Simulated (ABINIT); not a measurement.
Planning a run of ABINIT 10.8.3 on SnS2 (Berndtite-2T). The input:

```
acell 3*1.0 Angstrom
rprim 
  3.639000000016 -0.000000000004 0.000000000000
  -1.819500000005 3.151466444388 0.000000000000
  0.000000000000 0.000000000000 5.868000000000
ntypat 2
znucl 50 16
natom 3
typat 1 2 2
xred 
  0.000000000000 0.000000000000 0.000000000000
  0.333333333333 0.666666666667 0.250000000000
  0.666666666667 0.333333333333 0.750000000000
pp_dirpath "pseudos"
pseudos "Sn.upf, S.upf"
ecut 38
ngkpt 3 3 4
nshiftk 1
shiftk 0 0 0
kptopt 1
chksymbreak 0
istwfk *1
occopt 1
irdwfk 1
optdriver 4
nband 88
gwcalctyp 0
ecutsigx 38
symsigma 1
nkptgw 2
kptgw 
  0.0000000000 0.0000000000 0.0000000000
  -0.3333333333 0.0000000000 0.2500000000
bdgw 
  15 19
  16 19
ecuteps 7
irdscr 1
ppmodel 1
indata_prefix "in"
outdata_prefix "out"
tmpdata_prefix "tmp"
```

The database entry behind the starting cell differs from later determinations by our own check (c about 0.5 % short), so it need not match the best structure at ambient conditions.

```sh
OMP_NUM_THREADS=1 mpirun -n 4 abinit run.abi > log
```

Q: How long will it take on 4 MPI ranks of Arm Neoverse V1, shared host, and how much memory?

It took 27 s; on shared hardware allow 14 s to 54 s. Peak host memory was 1.1 GiB.

[Paths, hosts, dates, memory and timing lines, banners, echoed tables and standing remarks are left out of the program output.]

[Logs are printed without paths, hosts, clocks, repeated set-up lines and the standing remarks that a program may print on its own settings, such as how far it seeks lower states.]

[Runs of the session that timed out or met a known fault of the program may be left out.]

[Hosts, paths, dates, database ids (printed as entryN), source tags and the programs' standing remarks are cut or masked in the printed files.]

[G0W0 gaps are taken among the corrected bands and points alone; a level outside them can change the order at an edge.]

[Where the unnamed code stands beside ABINIT at settings called matched, ABINIT's density can come from a denser mesh and the files from another edition; pairs whose starting gaps differed by over 0.03 eV were left out, so agreement reads better than it is.]
